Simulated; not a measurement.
# NiS2 (Vaesite): convergence and level of theory in optics, part 2 of 2

Aim: to see which settings the spectrum of NiS2 (Vaesite) depends on, and what each costs.

DFT, PBEsol+U, plane-wave PAW, default files, scalar-relativistic, independent-particle optical response without local fields.

So far, electronic dielectric constant ε∞, mean over x, y and z (by symmetry where fewer were run): step 2 (spectrum) 11.6.

## 6. Norm-conserving files

Norm-conserving potentials need a higher cutoff and treat the core region otherwise than PAW, so they check the potentials.

This step: DFT, PBEsol+U, plane waves, norm-conserving files, scalar-relativistic, independent-particle optical response without local fields.

input.yaml reads:

```yaml
crystal:
  lattice:
    - [5.6873, 0.0, 0.0]
    - [0.0, 5.6873, 0.0]
    - [0.0, 0.0, 5.6873]
  atoms:
    - { symbol: Ni, position: [0.0, 0.5, 0.5], spin: 1.0 }
    - { symbol: Ni, position: [0.5, 0.5, 0.0], spin: -1.0 }
    - { symbol: Ni, position: [0.5, 0.0, 0.5], spin: 1.0 }
    - { symbol: Ni, position: [0.0, 0.0, 0.0], spin: -1.0 }
    - { symbol: S, position: [0.3955, 0.1045, 0.8955] }
    - { symbol: S, position: [0.1045, 0.8955, 0.3955] }
    - { symbol: S, position: [0.8955, 0.3955, 0.1045] }
    - { symbol: S, position: [0.6045, 0.6045, 0.6045] }
    - { symbol: S, position: [0.6045, 0.8955, 0.1045] }
    - { symbol: S, position: [0.8955, 0.1045, 0.6045] }
    - { symbol: S, position: [0.1045, 0.6045, 0.8955] }
    - { symbol: S, position: [0.3955, 0.3955, 0.3955] }
magnetization:
  spin_polarized: true
kpoints:
  mp_grid: { grid: [4, 4, 4] }
scf:
  occupations: { method: gaussian, width: 0.02 }
hamiltonian:
  xc: pbesol
  pseudopotentials: { kind: nc }
  hubbard: [{ species: Ni, l: d, u_eff: 6.2 }]
output:
  optics:
    e_range: [0, 12]
    de: 0.05
    sigma: 0.1
    nscf_kmesh: { grid: [4, 4, 4] }
    bands: { spectra_wanted_up_to: 12 }
```

Command:

```bash
> dft run input.yaml --threads 8 --pin off --max-ram 16384MiB --backend cpu --events-out ev --progress --plain --runs-dir out
```

Numbers of over 12 decimals in the logs are rounded to 6 here.

The program printed:

```text
[...]
Crystal: 12 atoms, lattice volume = 183.958 Å³
Basis set: ecut = 1333.357926 eV, 20341 PW (Γ)
Bands: 75, of which v1, the nominal top of the filled ones, is band 60 counted from 1 (59 counted from 0)
[...]
k-points: 30 of 64
[...]
SCF 1 converged in 26 iterations: F = -20641.695549 eV  dr2 = 2.43e-8
[...]
SCF converged after 26 iterations
Magnetization: 0.0000 μB (60.0000 up, 60.0000 down)
[...]
Free energy (F): -20641.695549 eV
[...]
Fermi energy:    11.281927 eV
[...]
(head of the table of spectra)
# eps_inf(xx yy zz) = 11.782778 11.409615 11.732003
# eps_inf_bands = all
# eps_inf_summed_bands(xx yy zz) = 11.682496 11.309258 11.631705
# eps_inf_completed(xx yy zz) = 11.782778 11.409615 11.732003
# k_sum = mesh_cells
# eps2_relative_error = 0.0005
# eps_inf_relative_error = 0.0040
# f_sum_n_eff(xx yy zz) = 56.614755 56.605026 56.573920 of n_electrons = 120.000000
# f_sum_n_eff_momentum_only(xx yy zz) = 76.442414 76.420650 76.359272
# n_bands = 119
# n_bands_set_by = photon_energy
# valid_up_to_ev = 17.950192
# evaluated_top_ev = 124.650000
# band_completion = completed
# lanczos_steps = 14
# wanted_up_to_ev = 12.000000
# change_inside_cells = 0.0002 (estimated)
```

It took 13 min on 8 threads of Arm Neoverse V1, shared host; peak memory 12 GiB.

Numbers from this step:

| Property | Result |
| --- | --- |
| absolute magnetization | 6.770 μB |
| electronic dielectric constant ε∞, mean over x, y and z (by symmetry where fewer were run) | 11.64 |
| absorption onset, first axis (α over 10⁴ cm⁻¹, or the direct gap if that lies higher) | 0.8335 eV |
| main peak of Im epsilon, first axis | 6.809 eV |
| photocurrent from vertical transitions in a film 500 nm thick on a perfect mirror (two passes), AM1.5G, no front reflection, all carriers collected | 52.35 mA/cm² |
| least direct gap on the mesh | 0.5025 eV |
| bands summed | 119 |
| spectra valid up to | 17.95 eV |
| program's estimate of the k-sum error in Im epsilon | 0.05 % |
| electrons in the f-sum | 56.61 |

The Im ε, E ∥ x has structure finer than the step of the table below, so its rows give means over 0.25 eV, whole bins alone (the curve runs from 0 to 12 eV). Peaks (eV: height): base run 2.000: 10.5, 3.500: 12.1, 6.800: 12.1; norm-conserving files 2.000: 10.6, 3.450: 11.9, 6.800: 12.1.

The runs together, line E ∥ x. Im ε, E ∥ x against photon energy; means over each step:

```
photon energy (eV)  base run  norm-conserving files
              0.25    2.4e-4                 3.5e-4
              0.50    0.0916                  0.107
              0.75     0.617                  0.638
              1.00      1.33                   1.31
              1.25      1.34                   1.35
              1.50      1.60                   1.63
              1.75      4.35                   4.59
              2.00      9.58                   9.69
              2.25      7.49                   7.52
              2.50      7.74                   7.90
              2.75      6.90                   6.99
              3.00      8.01                   8.25
              3.25      10.1                   10.3
              3.50      11.7                   11.4
              3.75      8.86                   8.63
              4.00      7.28                   7.10
              4.25      5.64                   5.67
              4.50      5.80                   5.81
              4.75      6.50                   6.51
              5.00      7.10                   7.08
              5.25      6.94                   6.79
              5.50      6.63                   6.38
              5.75      7.44                   7.37
              6.00      9.48                   9.50
              6.25      10.0                   10.0
              6.50      11.0                   11.0
              6.75      11.8                   11.7
              7.00      11.3                   11.3
              7.25      10.1                   10.0
              7.50      8.84                   8.79
              7.75      7.85                   7.91
              8.00      7.81                   7.79
              8.25      7.72                   7.72
              8.50      7.58                   7.56
              8.75      7.64                   7.68
              9.00      7.11                   7.13
              9.25      6.49                   6.50
              9.50      6.12                   6.12
              9.75      5.51                   5.60
             10.00      4.59                   4.64
             10.25      4.14                   4.20
             10.50      3.90                   3.95
             10.75      3.53                   3.57
             11.00      3.24                   3.27
             11.25      3.13                   3.15
             11.50      2.94                   2.97
             11.75      2.84                   2.85
```

ε∞ stays at 11.6, the least direct gap goes from 0.516 to 0.502 eV, the onset hardly moves (0.8348 to 0.8335 eV) and the main peak hardly moves (6.816 to 6.809 eV), at 2.3 times the base run's time.

## 7. Results

- electronic dielectric constant ε∞, mean over x, y and z (by symmetry where fewer were run) (independent particles): 11.6
- absorption onset, first axis (α over 10⁴ cm⁻¹, or the direct gap if that lies higher): 0.835 eV
- main peak of Im epsilon, first axis: 6.82 eV
- photocurrent from vertical transitions in a film 500 nm thick on a perfect mirror (two passes), AM1.5G, no front reflection, all carriers collected: 52.2 mA/cm²

In words: ε∞ moves most in “functional r2SCAN” (-32 %) and “functional LDA” (+22 %). It changes by under 1 % in “norm-conserving files”. The absorption coefficient passes 10⁴ cm⁻¹ at 0.83 eV, in the infrared, so it absorbs across the visible. Excitons and phonon-assisted transitions are missing, and so are local fields. In the base run ε includes the program's bounded estimate of what the bands above those summed add. The magnetic state comes from one start and need not be the lowest.

[Logs are printed without paths, hosts, clocks, repeated set-up lines and the standing remarks that a program may print on its own settings, such as how far it seeks lower states.]

[Hosts, paths, dates, database ids (printed as entryN), source tags and the programs' standing remarks are cut or masked in the printed files.]
